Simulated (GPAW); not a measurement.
# MoSe2: accuracy against cost in an optics calculation

Aim: the local-field cutoff that the static response and the spectrum of MoSe2 need.

Calculated with GPAW 26.7.0; DFT, PBE, plane-wave PAW (GPAW data sets), scalar-relativistic, RPA, optical limit.

The database entry behind the starting cell has ideal inner coordinates that were not refined, so it need not match the best structure at ambient conditions.

### Step 1. The structure

The structure is hexagonal, space group P6_3/mmc (No. 194). The conventional cell has a = 3.288 Å, b = 3.288 Å, c = 12.900 Å, α = 90.00°, β = 90.00°, γ = 120.00°. Nearest to Mo lie 6 Se at 2.49 Å. Nearest to Se lie 3 Mo at 2.49 Å. Farther neighbours and most contacts between anions are not listed.

Coordinates:

```
Mo Se
1.0
     3.28800    0.00000    0.00000
    -1.64400    2.84749    0.00000
     0.00000    0.00000   12.90000
Mo Se
2 4
Direct
  0.66667 0.33333 0.75000
  0.33333 0.66667 0.25000
  0.66667 0.33333 0.37500
  0.33333 0.66667 0.87500
  0.66667 0.33333 0.12500
  0.33333 0.66667 0.62500
```

### Step 2. Spectrum

Transitions between filled and empty bands, summed over the zone, give the optical response, so mesh, band count and broadening shape it.

The size of the dielectric matrix is changed.

File df.py:

```python
from gpaw.response.df import DielectricFunction

df = DielectricFunction('full.gpw', frequencies={'type': 'nonlinear', 'domega0': 0.03, 'omega2': 8},
                        ecut=15,
                        eta=0.12,
                        nbands=90,
                        txt='df.txt')
for direction in ['x']:
    df.get_dielectric_function(xc='RPA', direction=direction, filename=f'df_{direction}.csv')
```

The run is started by

```console
$ OMP_NUM_THREADS=1 python df.py
```

Numbers of over 12 decimals in the logs are rounded to 6 here.

Log:

```text
Using integrator: PointIntegrator
NonLinearFrequencyDescriptor(from 0.000 to 92.916 eV, 534 points)
Nonperiodic BCs:  [False False False]
Using integrator: PointIntegrator
NonLinearFrequencyDescriptor(from 0.000 to 92.916 eV, 534 points)
Nonperiodic BCs:  [False False False]

Calculating chi0 body with:
    Ground state adapter containing:
    Number of spins: 1
    Number of kpoints: 432
    Number of irreducible kpoints: 50
    Number of completely occupied states: 26
    Number of partially occupied states: 26

    Linear response parametrization:
    q_c: [0.0, 0.0, 0.0]
[...]
Calculating chi0 optical extensions with:
    Ground state adapter containing:
    Number of spins: 1
    Number of kpoints: 432
    Number of irreducible kpoints: 50
    Number of completely occupied states: 26
    Number of partially occupied states: 26

    Linear response parametrization:
    Number of frequency points: 534
    Planewave cutoff: 15.0
    Number of bands: 90
    Number of planewaves: 9
    Broadening (eta): 0.12
Integrating chi0 head and wings.

Symmetries of q_c:
    Direct symmetries (Uq -> q): 12
    Indirect symmetries (TUq -> q): 0
In total 12 allowed symmetries.

50 groups of equivalent kpoints. 88.425926% reduction.

Integral kind: spectral function wings
```

Elapsed: 85 s, on 1 thread of Arm Neoverse V1, shared host; peak memory 0.3 GiB.

Values under the direct gap are tails of Lorentzian lines. Table of Im ε, E ∥ x by photon energy; read off at these points:

| photon energy (eV) | Im ε, E ∥ x |
| --- | --- |
| 0.00 | 0 |
| 0.50 | 0.233 |
| 1.00 | 0.741 |
| 1.50 | 4.19 |
| 2.00 | 8.63 |
| 2.50 | 20.0 |
| 2.74 | 23.5 |
| 3.00 | 19.4 |
| 3.50 | 14.3 |
| 4.00 | 13.4 |
| 4.50 | 14.0 |
| 5.00 | 11.2 |
| 5.50 | 8.73 |
| 6.00 | 7.60 |
| 6.50 | 5.15 |
| 7.00 | 3.66 |
| 7.50 | 3.02 |
| 8.00 | 2.13 |
| 8.50 | 2.76 |
| 9.00 | 3.38 |
| 9.50 | 4.70 |
| 10.00 | 5.48 |
| 10.50 | 4.76 |
| 11.00 | 4.64 |
| 11.50 | 3.44 |
| 12.00 | 2.82 |
| 12.50 | 2.37 |
| 13.00 | 2.50 |
| 13.50 | 1.82 |

The most distinct maxima of the Im ε, E ∥ x lie at 2.74 and 10.03 eV, the highest at 2.74 eV. 

### Step 3. Local-field cutoff

This series holds local fields. The dielectric matrix grows with this cutoff, and its cost grows faster.

Edit df.py of step 2 so:

```diff
@@ -3,3 +3,3 @@
 df = DielectricFunction('full.gpw', frequencies={'type': 'nonlinear', 'domega0': 0.03, 'omega2': 8},
-                        ecut=15,
+                        ecut=25,
                         eta=0.12,
```

The other runs of the series differ from it in this setting alone.

| local-field cutoff | electronic dielectric constant ε∞ along x | against the last (%) | main peak (eV) | curve against the last (%) | time | memory (GiB) |
| --- | --- | --- | --- | --- | --- | --- |
| 15 eV | 15.75 | +10.19 | 2.76 | 13.2 | 85 s | 0.3 |
| 25 eV | 15.29 | +6.93 | 2.77 | 7.1 | 86 s | 0.33 |
| 35 eV | 14.95 | +4.60 | 2.79 | 5.5 | 87 s | 0.37 |
| 90 eV | 14.54 | +1.74 | 2.81 | 2.0 | 1.9 min | 1.9 |
| 110 eV | 14.38 | +0.59 | 2.82 | 0.8 | 2.2 min | 2.7 |
| 140 eV | 14.29 | +0.00 | 2.82 | 0.0 | 3.2 min | 5.4 |

The curve's departure is the area between Im ε of a run and of the last, over the area under the last, as far as both reach. Times are for 1 thread of Arm Neoverse V1, shared host.

The runs together. Im ε against photon energy; read off at these points:

| photon energy (eV) | 15 eV | 90 eV | 140 eV |
| --- | --- | --- | --- |
| 0.00 | 0 | 0 | 0 |
| 0.50 | 0.233 | 0.200 | 0.192 |
| 1.00 | 0.741 | 0.620 | 0.592 |
| 1.50 | 4.19 | 3.38 | 3.22 |
| 2.00 | 8.63 | 6.99 | 6.58 |
| 2.50 | 20.0 | 17.7 | 16.6 |
| 2.74 | 23.5 | 22.0 | 21.0 |
| 2.82 | 23.1 | 22.4 | 21.6 |
| 3.00 | 19.4 | 20.1 | 19.6 |
| 3.50 | 14.3 | 15.2 | 15.5 |
| 4.00 | 13.4 | 12.9 | 13.0 |
| 4.50 | 14.0 | 12.4 | 12.5 |
| 5.00 | 11.2 | 9.71 | 9.81 |
| 5.50 | 8.73 | 7.62 | 7.73 |
| 6.00 | 7.60 | 6.99 | 7.03 |
| 6.50 | 5.15 | 5.56 | 5.65 |
| 7.00 | 3.66 | 3.74 | 3.80 |
| 7.50 | 3.02 | 3.24 | 3.30 |
| 8.00 | 2.13 | 2.21 | 2.24 |
| 8.50 | 2.76 | 2.60 | 2.62 |
| 9.00 | 3.38 | 2.99 | 3.00 |
| 9.50 | 4.70 | 3.97 | 3.99 |
| 10.00 | 5.48 | 4.49 | 4.50 |
| 10.50 | 4.76 | 3.93 | 3.93 |
| 11.00 | 4.64 | 4.09 | 4.08 |
| 11.50 | 3.44 | 2.97 | 2.96 |
| 12.00 | 2.82 | 2.50 | 2.50 |
| 12.50 | 2.37 | 1.96 | 1.96 |
| 13.00 | 2.50 | 2.23 | 2.23 |
| 13.50 | 1.82 | 1.55 | 1.55 |

From 110 eV on, the result stays within 1 % of the last run, at 68 % of its time. The whole curve is within 5 % from 90 eV on.

### Step 4. Outcome

| Quantity | Value |
| --- | --- |
| local-field cutoff | 110 eV (14.38, 2.2 min) |

What this shows: Settings that hold the static response within 1 %: local-field cutoff: 110 eV. The cheapest run is off by 10.2 %. For the whole curve within 5 %: local-field cutoff: 90 eV. The other settings weren't varied here. Convergence concerns the numerics only. Excitons and phonon-assisted transitions are missing; PBE gaps are as a rule too small, which pulls the onset down and ε∞ up. The sum runs over mesh points, so small or evenly spaced maxima can still be ripples of the mesh. The local-field cutoff is low, so local fields may not be converged. In this version of GPAW the matrix elements of the optical limit are incomplete, which can lower ε − 1 by up to a tenth where first-row anions or d states rule, and shift it by more in d metals.

[Machine, clock and banner lines and Python warnings are left out of the logs.]

[Logs are printed without paths, hosts, clocks, repeated set-up lines and the standing remarks that a program may print on its own settings, such as how far it seeks lower states.]

[Hosts, paths, dates, database ids (printed as entryN), source tags and the programs' standing remarks are cut or masked in the printed files.]
